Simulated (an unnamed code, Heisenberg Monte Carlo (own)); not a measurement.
# From J_ij to an ordering temperature, by hand: EuSe

Given the computed couplings of EuSe, work out by hand what they imply, and check the program's own numbers.

Calculated with the unnamed code; PBEsol with U = 6 eV on Eu f; plane-wave spin-polarised DFT, collinear, default PAW files, exchange couplings from one run's states.

In doubt: couplings from runs with rigid moments are approximate, which bears on exchange couplings and what follows from them.

### 1. The structure

The structure is cubic, space group Fm-3m (No. 225). Conventional cell: a = 6.191 Å, b = 6.191 Å, c = 6.191 Å, α = 90.00°, β = 90.00°, γ = 90.00°. Eu has 6 Se at 3.10 Å nearest. Se has 6 Eu at 3.10 Å nearest. Farther neighbours and most contacts between anions are not listed.

### 2. What the run gave

input.yaml reads:

```yaml
crystal:
  lattice:
    - [0.0, 3.0955, 3.0955]
    - [3.0955, 0.0, 3.0955]
    - [3.0955, 3.0955, 0.0]
  atoms:
    - { symbol: Eu, position: [0.0, 0.0, 0.0], spin: 6.9 }
    - { symbol: Se, position: [0.5, 0.5, 0.5] }
magnetization:
  spin_polarized: true
kpoints:
  mp_grid: { grid: [8, 8, 8] }
  band_path:
    path:
      - [0.0, 0.0, 0.0]
      - [0.5, 0.0, 0.5]
      - [0.625, 0.25, 0.625]
      - [0.375, 0.375, 0.75]
      - [0.0, 0.0, 0.0]
      - [0.5, 0.5, 0.5]
      - [0.5, 0.25, 0.75]
    npoints: 11
hamiltonian:
  xc: pbesol
  hubbard:
    sites: [{ species: Eu, l: f, u_eff: 6.0 }]
    projectors: ortho-atomic
scf:
  occupations: { method: fermi_dirac, width: 0.05 }
  lower_state_search: "off"
output:
  write_bands: true
  eigenstates:
    nscf_kmesh: { grid: [8, 8, 8] }
    top_band: c51
    exchange_couplings: { magnetic: [{ species: Eu }] }
checkpoint:
  read: ground.run
```

Run with:

```bash
$ dft run input.yaml --threads 4 --pin off --max-ram 8192MiB --backend cpu --events-out ev --progress --plain --runs-dir out
```

Numbers of over 12 decimals in the logs are rounded to 6 here.

Log:

```text
[...]
k-point 0 ↑: bands = [... 13 lower, 7.9736, 8.1274, 8.1274, 8.1274, 9.2082, 9.2082, 9.2082, 10.9397, ... 3 higher]
  k-point 1 ↑: bands = [... 13 lower, 7.9831, 8.1086, 8.1086, 8.1281, 8.7003, 8.9105, 8.9105, 11.4489, ... 3 higher]
  k-point 2 ↑: bands = [... 13 lower, 8.0037, 8.0676, 8.0676, 8.1297, 8.2920, 8.4471, 8.4471, 11.7875, ... 3 higher]
  k-point 28 ↓: bands = [... 13 lower, 12.8353, 12.8353, 14.3991, 15.0880, 16.1120, 18.1469, 18.1469, 18.3085, ... 3 higher]
Occupation matrices written to <dir>
[key lines of the parts left out:]
SCF converged after 2 iterations
Magnetization: 7.0000 μB (20.0000 up, 13.0000 down)
Free energy (F): -14092.435786 eV
Fermi energy:    9.522673 eV
```

Run time: 54 s. Hardware: 4 threads of Arm Neoverse V1, shared host; peak memory 2.6 GiB; 3.2 min of CPU time.

This run about the ferromagnetic state, at constrained moments, gave the couplings below. The convention is E = −Σ J_ij e_i·e_j over ordered pairs of unit vectors, so every pair counts twice and J > 0 favours parallel moments. The Eu atoms that carry the moments see the same couplings, so one of them stands for all; s is +1 for neighbours whose moment is parallel in this state and −1 for opposed ones.

```csv
distance (Å),neighbours z,s,J (meV)
4.38,12,+1,0.325
6.19,6,+1,-0.181
```

Shells beyond 6.19 Å are left out: from this cut on the running sum stays, over the next shells, within 2.5 % of the sum out to 10.7 Å, so closeness to the program's value is partly built in; the exercise shows the formula.

### 3. The molecular field

Replace the neighbours of one spin by their thermal mean, ⟨e_j⟩ = s_j m ẑ. Since each pair enters the energy twice, the spin feels E = −h e_z with h = 2 J₀ m and J₀ = Σ z s J. A classical unit vector in this field has m = L(h/k_BT), and the Langevin function starts as L(x) ≈ x/3. A solution with m ≠ 0 first appears where 2 J₀/(3 k_BT) = 1.

| distance (Å) | z × s × J | term (meV) | running J₀ (meV) | 2 J₀/3k_B (K) |
| --- | --- | --- | --- | --- |
| 4.38 | 12 × (+1) × (0.325) | 3.90 | 3.90 | 30.2 |
| 6.19 | 6 × (+1) × (-0.181) | -1.09 | 2.81 | 21.8 |

With k_B = 0.08617 meV/K: T = 2 × 2.814 / (3 × 0.08617) = 21.8 K. The program, summing all shells, gives 21.9 K.

### 4. A magnon energy

A small precession e_i ∝ exp(iq·R_i) about the ferromagnet obeys ħω(q) = (2g/μ)[J(0) − J(q)], without damping, with g = 2, μ = 6.997 the moment in Bohr magnetons that a rotation carries, and J(q) = Σ J cos(q·R). At the point X, q = (0.500, 0.000, 0.500) in fractions of the reciprocal vectors:

| distance (Å) | z | Σ cos(q·R) | (z − Σ cos) × J (meV) |
| --- | --- | --- | --- |
| 4.38 | 12 | -4.00 | 5.2 |
| 6.19 | 6 | 6.00 | 0 |

The sum is 5.2 meV, so ħω = 4 × 5.2 / 6.997 = 2.97 meV. The program's branch has 2.97 meV there.

### 5. Energies of other orders

The energy of a collinear order is −Σ z s J a spin, with the signs s of that order. Summed by program over every pair out to 10.7 Å, against the free energies of self-consistent runs at a smearing of 0.05 eV (meV a magnetic atom, above «ferro +»; q in fractions of the reciprocal vectors of the smallest cell):

| typed order | from the couplings | self-consistent | largest moment (μB) |
| --- | --- | --- | --- |
| antiferro q=(0,0,1/2) +− | 1.73 | 1.30 | 6.90 |
| antiferro q=(0,1/2,1/2) +− | 5.20 | 5.03 | 6.90 |

### 6. Results

* J₀ from the table: 2.81 meV
* mean-field temperature by hand: 21.8 K
* mean-field temperature of the program: 21.9 K
* magnon at X, by hand and by the program: 2.97 and 2.97 meV

The table gives J₀ = 2.81 meV and a mean-field temperature of 21.8 K, 0.37 % from the program's value. Summed by distance, the neighbours at 4.38 Å support the order most, with 3.90 meV. The negative terms, 1 of 2, work against the order and lower J₀ by 1.09 meV together. The couplings miss the energies of the other orders by up to 33 %; leaving out the last 1 Å of pairs moves the sums by up to 0.0192 meV. Fluctuations lower the estimate: 12.7 K by Tyablikov, 14.3 K by Monte Carlo (own code), smoothed heat-capacity peak and 15.6 K by its susceptibility peak, against 21.9 K in mean field.

To bear in mind: In sibling runs with other settings (the kind of rotation and strain; 1 of 7 at rigid moments) the mean-field temperature, where this order stays the lowest by its couplings, runs from 13.4 to 55.6 K; it is not, or not firmly, in 1 (isotropic strain +4 %). This exercise is set only for crystals whose listed pairs give the program's mean-field value within 4 %, so that agreement is no test of the method. Temperatures are for classical spins of fixed length. Couplings of f moments are uncertain: rigid ones can be several times the constrained ones, and both can miss. Leaving out the upper third of the empty bands moves the rigid couplings of this run by 22 % of the largest, so the sums are far from converged. The cell is a database entry; whether it is the phase that this substance takes at low temperature was not checked, so the results belong to this structure alone. The program's own search for lower states was off in the run that this rests on. The 4f shell is half filled, so it carries no orbital moment to first order.

[Logs and program files are shortened in this print: banners, set-up blocks, solver, clock and traceback lines can be left out without a mark of their own.]

[Logs are printed without paths, hosts, clocks, repeated set-up lines and the standing remarks that a program may print on its own settings, such as how far it seeks lower states.]

[Hosts, paths, dates, database ids (printed as entryN), source tags and the programs' standing remarks are cut or masked in the printed files.]

[Where a cell is said to come from a database of computed structures, the database is the Materials Project.]
